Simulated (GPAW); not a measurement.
# Near-edge structure at the Ag L₃ edge of AgCl (Pm-3m), part 2 of 2

Aim: the near-edge shape at the Ag L₃ edge of AgCl (Pm-3m), and what the core hole does to it.

GPAW 26.7.0; X-ray absorption from dipole matrix elements to empty bands, plane-wave PAW LDA.

So far. Step 2 (Ground state of the crystal): The mesh shows a gap of only 0.32 eV, so the system is treated as a metal and the core electron is put at the Fermi level (neutral cell). Step 3 (Spectrum without a core hole, Ag atom 1): Main maxima below 30 eV (height): 2.4 eV (0.64), 7.8 eV (0.90), 16.2 eV (1.82) and 22.8 eV (1.70). At an L edge the dipole rule selects empty d and s states; the absorber's d shell is nominally full, so the onset shows only d character mixed into the empty bands.

**5. Spectrum with XCH, Ag atom 1**

The holes are 6.9 Å apart. In GPAW the data set carries the hole's charge, so charge=0 means a charged cell and charge=-1 a neutral one. The excited electron is kept in the cell, where it fills the lowest empty states and screens the hole. After the field has converged, empty bands are computed with the density fixed and the dipole matrix elements are summed.

xas.py reads:

```python
import numpy as np
from ase import Atoms
from ase.parallel import parprint, paropen
from gpaw import GPAW, PW, FermiDirac, Mixer, MixerDif, setup_paths
from gpaw.test import gen
setup_paths.insert(0, '.')
gen('Ag', name='fch2p', xcname='LDA', corehole=(2, 1, 1), write_xml=True)
from gpaw.mpi import world
world.barrier()

atoms = Atoms('Ag8Cl8',
    cell=[[6.867946, 0, 0],
     [0, 6.867946, 0],
     [0, 0, 6.867946]],
    scaled_positions=[[0, 0, 0],
     [0, 0, 0.5],
     [0, 0.5, 0],
     [0.5, 0, 0],
     [0, 0.5, 0.5],
     [0.5, 0, 0.5],
     [0.5, 0.5, 0],
     [0.5, 0.5, 0.5],
     [0.25, 0.25, 0.25],
     [0.25, 0.25, 0.75],
     [0.25, 0.75, 0.25],
     [0.75, 0.25, 0.25],
     [0.25, 0.75, 0.75],
     [0.75, 0.25, 0.75],
     [0.75, 0.75, 0.25],
     [0.75, 0.75, 0.75]],
    pbc=True)
atoms.calc = calc = GPAW(legacy_gpaw=True, mode=PW(430), xc='LDA', setups={0: 'fch2p'},
    kpts={'size': (4, 4, 4), 'gamma': True}, occupations=FermiDirac(0.1),
    charge=-1, mixer=Mixer(0.1, 5, 50), maxiter=150,
    convergence={'density': 0.0001}, txt='scf.txt')
energy = atoms.get_potential_energy() + calc.get_reference_energy()
ef = calc.get_fermi_level()
out = dict(energy=energy, fermi=ef, forces=atoms.get_forces().tolist())
parprint(f'all-electron energy {energy:.4f} eV, Fermi level {ef:.4f} eV')
ev = np.array([[calc.get_eigenvalues(k, s) for k in range(len(calc.get_ibz_k_points()))] for s in range(calc.get_number_of_spins())])
out['homo'], out['lumo'], out['counts'] = ev[ev < ef].max(), ev[ev > ef].min(), sorted(set((ev < ef).sum((0, 2)).tolist()))
out['filled'] = (ev[:, 0] < ef).sum(1).tolist()

from ase.units import Ha
from gpaw.xas import dipole_matrix_elements
nb = int(calc.get_number_of_electrons() / 2) + 195
top, nb = nb, nb + 8 + nb // 12
nscf = calc.fixed_density(kpts={'size': (4, 4, 4), 'gamma': True}, nbands=nb,
    convergence={'bands': top, 'eigenstates': 1e-5}, maxiter=60, txt='nscf.txt')
cell = atoms.cell.array
ops = [cell.T @ U.T @ np.linalg.inv(cell.T) for U in nscf.wfs.kd.symmetry.op_scc]
E = np.arange(-6, 34, 0.1)
fwhm = np.interp(E, [4, 25], [2.4, 3.5])
Y, X, zero, highest = 0, 0, 1e9, 1e9
for spin in range(nscf.get_number_of_spins()):
    wfs = nscf.wfs
    A = dipole_matrix_elements(wfs.setups[0])
    eps = np.zeros((wfs.kd.nibzkpts, nb))
    d = np.zeros((3, A.shape[1], wfs.kd.nibzkpts, nb), complex)
    for kpt in wfs.kpt_u:
        if kpt.s == spin and 0 in kpt.P_ani:
            eps[kpt.k] = kpt.eps_n * Ha
            d[:, :, kpt.k] = (kpt.weight * wfs.nspins / 2) ** 0.5 * np.inner(A, kpt.P_ani[0])
    world.sum(eps)
    world.sum(d)
    T = np.einsum('amkn,bmkn->abkn', d, d.conj()).real
    T = sum(np.einsum('ai,ijkn,bj->abkn', R, T, R) for R in ops) / len(ops)
    empty = eps > ef
    zero, highest = min(zero, eps[empty].min()), min(highest, eps[:, top - 1].min())
    lines = [(eps, T, empty)] if spin == 0 else lines + [(eps, T, empty)]
for eps, T, empty in lines:
    f = np.einsum('aakn->akn', T).reshape(3, -1)
    x = eps.ravel() - zero
    w = np.interp(x, E, fwhm) / 2.35482
    g = np.exp(-0.5 * ((E[:, None] - x) / w) ** 2) / (w * (2 * np.pi) ** 0.5)
    Y = Y + (f * empty.ravel()) @ g.T
    X = X + (f * ~empty.ravel()) @ g.T
out.update(E=E.round(2).tolist(), xas=Y.tolist(), xes=X.tolist(), zero=zero, valid=highest - zero, nk=len(eps), nb=nb)
for i in range(0, len(E), 10):
    parprint(f'{E[i]:7.2f}', *(f'{v:10.3e}' for v in Y[:, i]))
import json
with paropen('out.json', 'w') as f:
    json.dump(out, f)
```

The run is started by

```sh
$ OMP_NUM_THREADS=1 mpirun -n 4 gpaw python xas.py
```

Numbers of over 12 decimals in the logs are rounded to 6 here.

The log of the run:

```text
Input parameters:
  charge: -1
  convergence: {density: 0.0001}
  kpts: {gamma: True,
         size: (4, 4, 4)}
  maxiter: 150
  mixer: {backend: pulay,
          beta: 0.1,
          method: separate,
          nmaxold: 5,
          weight: 50}
  mode: {ecut: 430.0,
         name: pw}
  occupations: {fixmagmom: False,
                name: fermi-dirac,
                width: 0.1}
  setups: {0: fch2p}

Initialize ...

[... PAW data sets ...]

Reference energy: -1252465.387104  # eV

Spin-paired calculation

[... convergence settings ...]
Symmetries present (total): 48
  [... symmetry matrices ...]

64 k-points: 4 x 4 x 4 Monkhorst-Pack grid + [1/8,1/8,1/8]
10 k-points in the irreducible part of the Brillouin zone
       k-points in crystal coordinates                weights
   0:     0.00000000    0.00000000    0.00000000          1/64
   1:     0.25000000    0.00000000    0.00000000          6/64
   2:     0.25000000    0.25000000    0.00000000         12/64
   3:     0.25000000    0.25000000    0.25000000          8/64
   4:     0.50000000    0.00000000    0.00000000          3/64
   5:     0.50000000    0.25000000    0.00000000         12/64
   6:     0.50000000    0.25000000    0.25000000         12/64
   7:     0.50000000    0.50000000    0.00000000          3/64
   8:     0.50000000    0.50000000    0.25000000          6/64
   9:     0.50000000    0.50000000    0.50000000          1/64

Wave functions: Plane wave expansion
  Cutoff energy: 430.000 eV
  Number of coefficients (min, max): 6528, 6704
  Pulay-stress correction: 0.000000 eV/Ang^3 (de/decut=0.000000)
  Using FFTW library
  Wavefunction extrapolation:
    Improved wavefunction reuse through dual PAW basis

Occupation numbers: Fermi-Dirac:
  width: 0.1000  # eV

Eigensolver
   Davidson(niter=2)

Densities:
  Coarse grid: 35*35*35 grid
  Fine grid: 70*70*70 grid
  Total Charge: 0.000000

Density mixing:
  Method: separate
  Backend: pulay
  Linear mixing parameter: 0.1
  old densities: 5
  Width of damping distribution: 1.1
  Damping of long wavelength oscillations: 50

[... Hamiltonian set-up ...]
Number of atoms: 16
Number of atomic orbitals: 128
Number of bands in calculation: 120
Number of valence electrons: 193
Bands to converge: occupied

... initialized

Initializing position-dependent things.

Density initialized from atomic densities
Creating initial wave functions:
  120 bands from LCAO basis set

Positions:
   0 Ag     0.000000    0.000000    0.000000    ( 0.0000,  0.0000,  0.0000)
   1 Ag     0.000000    0.000000    3.433973    ( 0.0000,  0.0000,  0.0000)
   2 Ag     0.000000    3.433973    0.000000    ( 0.0000,  0.0000,  0.0000)
   3 Ag     3.433973    0.000000    0.000000    ( 0.0000,  0.0000,  0.0000)
   4 Ag     0.000000    3.433973    3.433973    ( 0.0000,  0.0000,  0.0000)
   5 Ag     3.433973    0.000000    3.433973    ( 0.0000,  0.0000,  0.0000)
   6 Ag     3.433973    3.433973    0.000000    ( 0.0000,  0.0000,  0.0000)
[...]
13 Cl     5.150959    1.716986    5.150959    ( 0.0000,  0.0000,  0.0000)
  14 Cl     5.150959    5.150959    1.716986    ( 0.0000,  0.0000,  0.0000)
  15 Cl     5.150959    5.150959    5.150959    ( 0.0000,  0.0000,  0.0000)

Unit cell:
           periodic     x           y           z      points  spacing
  1. axis:    yes    6.867946    0.000000    0.000000    35     0.1962
  2. axis:    yes    0.000000    6.867946    0.000000    35     0.1962
  3. axis:    yes    0.000000    0.000000    6.867946    35     0.1962

  Lengths:   6.867946   6.867946   6.867946
  Angles:   90.000000  90.000000  90.000000

Effective grid spacing dv^(1/3) = 0.1962

iter:   1   -63.779058
iter:   2   -61.396613   -1.75  -1.48
iter:   3   -59.784148   -1.75  -1.59
iter:   4   -59.657628   -2.84  -1.79
iter:   5   -59.646925   -2.62  -1.89
iter:   6   -59.559770   -2.82  -2.42
iter:   7   -59.539885   -3.63  -2.59
iter:   8   -59.539263c  -5.04  -3.06
iter:   9   -59.537793c  -4.52  -3.17
iter:  10   -59.537690c  -6.18  -3.63
iter:  11   -59.537747c  -5.75  -3.72
iter:  12   -59.537687c  -6.34  -3.95
iter:  13   -59.537678c  -7.47c -4.21c

Converged after 13 iterations.

Dipole moment: (-0.000000, -0.000000, -0.000000) |e|*Ang

Energy contributions relative to reference atoms: (reference = -1252465.387104)

Kinetic:        +34.302222
Potential:      -39.284641
External:        +0.000000
XC:             -54.953744
Entropy (-ST):   -0.059288
Local:           +0.428129
SIC:             +0.000000
--------------------------
Free energy:    -59.567322
Extrapolated:   -59.537678

Showing only first 2 kpts
 Kpt  Band  Eigenvalues  Occupancy
  0    94      3.93409    2.00000
  0    95      3.93409    2.00000
  0    96      3.93591    2.00000
  0    97      5.84922    1.15207

  1    94      3.77894    2.00000
  1    95      3.83710    2.00000
  1    96      4.71819    1.99998
[...]
Fermi level: 5.87987

No gap
No difference between direct/indirect transitions

Forces in eV/Ang:
  0 Ag   -0.00000   -0.00000   -0.00000
  1 Ag    0.00000    0.00000    0.00000
  2 Ag    0.00000    0.00000    0.00000
  3 Ag    0.00000    0.00000    0.00000
  4 Ag    0.00000    0.00000    0.00000
  5 Ag    0.00000    0.00000    0.00000
  6 Ag    0.00000    0.00000    0.00000
[...]
13 Cl    0.01190   -0.01190    0.01190
 14 Cl    0.01190    0.01190   -0.01190
 15 Cl    0.01190    0.01190    0.01190
Scalar-relativistic atomic LDA calculation for Ag (Silver, Z=47)
Core hole in 2p state (2p occupation: 5.0)
750 radial gridpoints.
|------------------------------------------------|
|------------------------------------------------|
[... the atom generator's iteration count ...]

Energy contributions:
-------------------------
Kinetic:    +5382.049573
XC:          -139.239123
Potential: -10426.692819
-------------------------
Total:      -5183.882370

state      eigenvalue         ekin         rmax
-----------------------------------------------
1s^2.0 :  -935.706073  1180.107589        0.020
2s^2.0 :  -140.979903   246.562069        0.114
2p^5.0 :  -127.535719   235.527054        0.091
3s^2.0 :   -26.643061    69.777410        0.329
3p^6.0 :   -22.103455    65.181279        0.321
3d^10.0:   -14.891474    59.869649        0.266
4s^2.0 :    -4.104533    18.097505        0.804
4p^6.0 :    -2.742751    15.187674        0.851
4d^10.0:    -0.772646     9.230113        0.978
5s^1.0 :    -0.484124     2.113827        2.260
5p^0.0 :    -0.277542     1.241982        2.830
-----------------------------------------------
(units: Bohr and Hartree)

Generating PAW setup
Kinetic energy of the core from tauc = 5328.867514319916
Cutoffs:
rc(s)=2.430
rc(p)=2.510
rc(d)=2.230
rc(vbar)=2.460
rc(comp)=2.370
rc(nct)=2.510

Kinetic energy of the core states: 5196.508577
Charge: 1.0
Core electrons: 29.0
Valence electrons: 17.0
Pseudo-core charge: 0.052912
Shape function alpha=1.780
Pseudo-electron charge 5.158530
state    eigenvalue         norm
--------------------------------
5s(1) :    -0.484124     1.105036
*s    :     0.515876
4p(6) :    -2.742751     0.077046
5p(0) :    -0.277542     1.013030
4d(10):    -0.772646     0.353831
*d    :     0.227354
--------------------------------

Diagonalizing with gridspacing h=0.050

state   all-electron     PAW
-------------------------------
5s:      -0.484124    -0.484379
4p:      -2.742751    -2.743231
4d:      -0.772646    -0.773501
*f:                   -0.020772
-------------------------------
all-electron energy -1252524.9248 eV, Fermi level 5.8799 eV
[...]
31.00  3.799e-06  3.799e-06  3.799e-06
  32.00  3.934e-06  3.934e-06  3.934e-06
  33.00  3.887e-06  3.887e-06  3.887e-06
```

Elapsed: 5.8 min, on 4 MPI ranks of Arm Neoverse V1, shared host; peak memory 0.47 GiB; 23 min of CPU time.

The Ag L₃ spectrum, Ag atom 1, excited-electron core hole (neutral cell) (energy from the lowest empty level; intensity scaled to a mean of 1 over the first 20 eV):

```
E (eV)  intensity
  -2.0       0.02
  -1.5       0.06
  -1.0       0.12
  -0.5       0.20
   0.0       0.29
   0.5       0.34
   1.0       0.34
   1.5       0.30
   2.0       0.24
   2.5       0.21
   3.0       0.21
   3.5       0.26
   4.0       0.35
   4.5       0.45
   5.0       0.54
   5.5       0.62
   6.0       0.68
   6.5       0.71
   7.0       0.71
   7.5       0.71
   8.0       0.71
   8.5       0.73
   9.0       0.77
   9.5       0.83
  10.0       0.92
  10.5       1.03
  11.0       1.16
  11.5       1.28
  12.0       1.39
  12.5       1.50
  13.0       1.61
  13.5       1.71
  14.0       1.79
  14.5       1.82
  15.0       1.80
  15.5       1.73
  16.0       1.64
  16.5       1.54
  17.0       1.45
  17.5       1.39
  18.0       1.36
  18.5       1.36
  19.0       1.40
  19.5       1.46
  20.0       1.53
  20.5       1.59
  21.0       1.62
  21.5       1.62
  22.0       1.59
  22.5       1.56
  23.0       1.52
  23.5       1.48
  24.0       1.45
  24.5       1.43
  25.0       1.41
  25.5       1.38
  26.0       1.35
  26.5       1.31
  27.0       1.27
  27.5       1.24
  28.0       1.22
  28.5       1.22
  29.0       1.24
  29.5       1.29
  30.0       1.34
  30.5       1.40
  31.0       1.45
  31.5       1.48
  32.0       1.50
```

Main maxima below 30 eV (height): 0.8 eV (0.35), 14.6 eV (1.82) and 21.2 eV (1.62). 

**6. What the core hole does**

Both curves are counted from their own zero, so only the shift of weight within the empty states shows.

```
E (eV)  no hole   XCH
  -2.0     0.00  0.02
  -1.0     0.01  0.12
   0.0     0.08  0.29
   1.0     0.30  0.34
   2.0     0.60  0.24
   3.0     0.57  0.21
   4.0     0.37  0.35
   5.0     0.43  0.54
   6.0     0.66  0.68
   7.0     0.84  0.71
   8.0     0.90  0.71
   9.0     0.83  0.77
  10.0     0.77  0.92
  11.0     0.82  1.16
  12.0     1.04  1.39
  13.0     1.29  1.61
  14.0     1.49  1.79
  15.0     1.68  1.80
  16.0     1.82  1.64
  17.0     1.77  1.45
  18.0     1.59  1.36
  19.0     1.44  1.40
  20.0     1.42  1.53
  21.0     1.53  1.62
  22.0     1.67  1.59
  23.0     1.70  1.52
  24.0     1.65  1.45
  25.0     1.58  1.41
  26.0     1.52  1.35
  27.0     1.46  1.27
  28.0     1.39  1.22
  29.0     1.33  1.24
  30.0     1.32  1.34
  31.0     1.40  1.45
  32.0     1.52  1.50
```

With each curve scaled to its own mean, the area from −2 to 6 eV with the hole is 2.4 against 2.7, and the centre of weight from −1 to 20 eV moves by +0.0 eV (first and strongest maxima below 20 eV: 2.4 eV (0.64), 7.8 eV (0.90) and 16.2 eV (1.82) without the hole, 0.8 eV (0.35) and 14.6 eV (1.82) with it): the near-edge weight falls against the higher-lying part.

**7. Outcome**

```
absorber and edge             : Ag L₃, atom 1 of the ground-state input (counted from 1)
surroundings                  : 8 Cl at 2.97 Å (cubic, site symmetry m-3m)
highest intensity below 24 eV : 14.6 eV above the zero, height 1.82
```

What this shows: The Ag L₃ edge of atom 1, with 8 Cl at 2.97 Å (cubic, site symmetry m-3m), has its highest intensity of the first 24 eV at 14.6 eV above the zero, 1.8 times the mean level of the first 20 eV (Gaussian full width 2.4 eV up to 4 eV, rising linearly to 3.5 eV at 25 eV). With each curve scaled to its own mean, the area from −2 to 6 eV with the hole is 2.4 against 2.7, and the centre of weight from −1 to 20 eV moves by +0.0 eV (first and strongest maxima below 20 eV: 2.4 eV (0.64), 7.8 eV (0.90) and 16.2 eV (1.82) without the hole, 0.8 eV (0.35) and 14.6 eV (1.82) with it): the near-edge weight falls against the higher-lying part. 1 further run of this session is left out of this account as redundant. Only the L₃ part is meant: spin–orbit coupling of the core level isn't computed and the L₂ copy isn't added. The script folds with a Gaussian, whereas the core hole's own line is a Lorentzian, so the onset is too steep and the first peak too high. The unit cell's mesh shows no gap over 0.35 eV. That is right for a metallic compound; for a small-gap or correlated insulator it would be the fault of the functional or of the assumed magnetic order, and the hole would be screened too well. Lifetime broadening is put in by hand, and intensities beyond about 20 eV depend on it and on the partial waves. The structure is a computed Materials Project entry and may be a hypothetical form.

[Banner, clock and machine lines of the logs are left out without a mark of their own.]

[Logs are printed without paths, hosts, clocks, repeated set-up lines and the standing remarks that a program may print on its own settings, such as how far it seeks lower states.]

[Hosts, paths, dates, database ids (printed as entryN), source tags and the programs' standing remarks are cut or masked in the printed files.]

[Lists of maxima count a maximum above −3 eV only where it reaches 4 % of the highest in the window and stands out from its surroundings by 2 % of it (1.5 % where it reaches 55 %); shoulders and weaker maxima are passed over, and of the rest the first, up to two pre-edge ones and the few strongest are named.]
